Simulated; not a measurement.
## SrHfO3 (Pm-3m): G0W0 under other settings

Aim: change settings of a G0W0 run on SrHfO3 (Pm-3m) and see what moves.

Method: G0W0 on LDA, plane waves, PAW; PAW set soft_1.

Most raw output is cut from this account.

**1. The structure**

It takes space group Pm-3m (No. 221, cubic). Conventional cell: a = 4.114 Å, b = 4.114 Å, c = 4.114 Å, α = 90.00°, β = 90.00°, γ = 90.00°. Nearest to Sr lie 12 O at 2.91 Å. Nearest to Hf lie 6 O at 2.06 Å. Nearest to O lie 2 Hf at 2.06 Å and 4 Sr at 2.91 Å. Farther neighbours and most contacts between anions are not listed.

The cell and positions come from the Crystallography Open Database and are kept as given unless a step says otherwise. Spin-orbit coupling is left out unless a step names it.

**2. The base run: 4×4×4 mesh, 158 empty bands, screening to 100 eV, PAW set soft_1 files**

G0W0 replaces the xc potential by the self-energy, built once from these orbitals. Only a window of levels is corrected, while the sums run over the empty bands that the input names. This step takes PAW set soft_1 files.

File input.yaml:

```yaml
crystal:
  lattice:
    - [4.1138, 0.0, 0.0]
    - [0.0, 4.1138, 0.0]
    - [0.0, 0.0, 4.1138]
  atoms:
    - { symbol: Sr, position: [0.5, 0.5, 0.5] }
    - { symbol: Hf, position: [0.0, 0.0, 0.0] }
    - { symbol: O, position: [0.5, 0.0, 0.0] }
    - { symbol: O, position: [0.0, 0.5, 0.0] }
    - { symbol: O, position: [0.0, 0.0, 0.5] }
kpoints:
  mp_grid: { grid: [4, 4, 4] }
hamiltonian:
  xc: lda
  pseudopotentials: { kind: paw, paw: { folder: soft_1 }, xc_functional: pbe }
scf:
  occupations: { method: fixed }
gw:
  n_empty_bands: 158
  ecut_chi: 100
  qp_bands: [v2, c2]
  qp_kpoints: band_edges
  screening: { model: contour_deformation }
```

Launch:

```
$ dft run input.yaml --threads 4 --pin off --max-ram 138240MiB --backend cuda --events-out ev --progress --plain --runs-dir out --devices 1 --max-vram 26GiB
```

The job ended after 6.7 s (1 × NVIDIA H100 80GB HBM3 (shared by 3 runs) with 4 threads of AMD EPYC 7R13 (Zen 3), shared host; peak memory 1.1 GiB).

This step gave:

- bands summed: 185
- RPA ε∞ on this mesh (eigenvalues): 4.445, 4.445, 4.445
- plane waves in the screening matrix: 171
- q-points in the mesh: 64
- G0W0 gap on the mesh: 5.377 eV
- k of the valence top: -0.5, -0.5, -0.5
- k of the conduction bottom: 0, 0, 0
- starting gap on the mesh: 3.639 eV
- Z at the valence top: 0.7570
- Z at the conduction bottom: 0.8264
- least direct G0W0 gap on the computed points: 5.639 eV

The gap on the mesh goes from 3.64 eV to 5.38 eV, a correction of +1.74 eV. Between the two edge states, bare exchange in place of the xc potential would open the gap by 10.67 eV, and correlation takes back 8.93 eV.

**3. Variant: accuracy level**

input.yaml: that of step 2 with these lines changed.

```diff
@@ -24 +24,2 @@
   screening: { model: contour_deformation }
+accuracy: high
```

The job ended after 14 s (1 × NVIDIA H100 80GB HBM3 (shared by 3 runs) with 4 threads; peak memory 1.1 GiB).

The G0W0 gap on the mesh is 5.377 eV.

Against the base:

| setting | base | variant |
| --- | --- | --- |
| accuracy | - | high |

| quantity | variant | base |
| --- | --- | --- |
| starting gap on the mesh | 3.639 | 3.639 |
| G0W0 gap on the mesh | 5.377 | 5.377 |
| least direct G0W0 gap on the computed points | 5.639 | 5.639 |
| Z at the valence top | 0.757 | 0.757 |
| Z at the conduction bottom | 0.826 | 0.826 |

**4. Variant: wavefunction cutoff**

input.yaml: that of step 3 with these lines changed.

```diff
@@ -24,2 +24,3 @@
   screening: { model: contour_deformation }
-accuracy: high
+basis:
+  ecutwfc: 600
```

Run time: 7.2 s. Hardware: 1 × NVIDIA H100 80GB HBM3 (shared by 3 runs) with 4 threads; peak memory 1.2 GiB.

The G0W0 gap on the mesh is 5.371 eV.

Against the base:

| setting | base | variant |
| --- | --- | --- |
| typed cutoff | - | 600 |

| quantity | variant | base |
| --- | --- | --- |
| starting gap on the mesh | 3.639 | 3.639 |
| G0W0 gap on the mesh | 5.371 | 5.377 |
| least direct G0W0 gap on the computed points | 5.634 | 5.639 |
| Z at the valence top | 0.757 | 0.757 |
| Z at the conduction bottom | 0.826 | 0.826 |

**5. Summary of results**

```
base                : 5.38 eV, 6.7 s
accuracy level      : 5.38 eV, 14 s
wavefunction cutoff : 5.37 eV, 7.2 s
```

What this shows: Accuracy level: the gap moves by +0.00 eV and the time by a factor of 2.1. Wavefunction cutoff: the gap moves by −0.01 eV (the plane-wave cutoff goes from 420 to 600 eV). All runs here use a coarse mesh and modest cutoffs; they test settings and are not final values. The 4×4×4 mesh is coarse for this cell (its supercell is 16 Å along the shortest edge). The RPA ε∞ on it, from the LDA start, is 4.44; such meshes misread the long-range screening, most where the gap is narrow. This is the ideal cubic cell; many perovskites, halides above all, are cubic only on average, and local tilts or off-centring can widen the gap. The many-body steps are scalar-relativistic: spin-orbit coupling is not in them.

[Paths, hosts, dates, memory and timing lines, banners, echoed tables and standing remarks are left out of the program output.]

[Logs are printed without paths, hosts, clocks, repeated set-up lines and the standing remarks that a program may print on its own settings, such as how far it seeks lower states.]

[Runs of the session that timed out or met a known fault of the program may be left out.]

[Cells called generated may have been cut or substituted from an entry of the Crystallography Open Database or the Materials Project.]

[Hosts, paths, dates, database ids (printed as entryN), source tags and the programs' standing remarks are cut or masked in the printed files.]
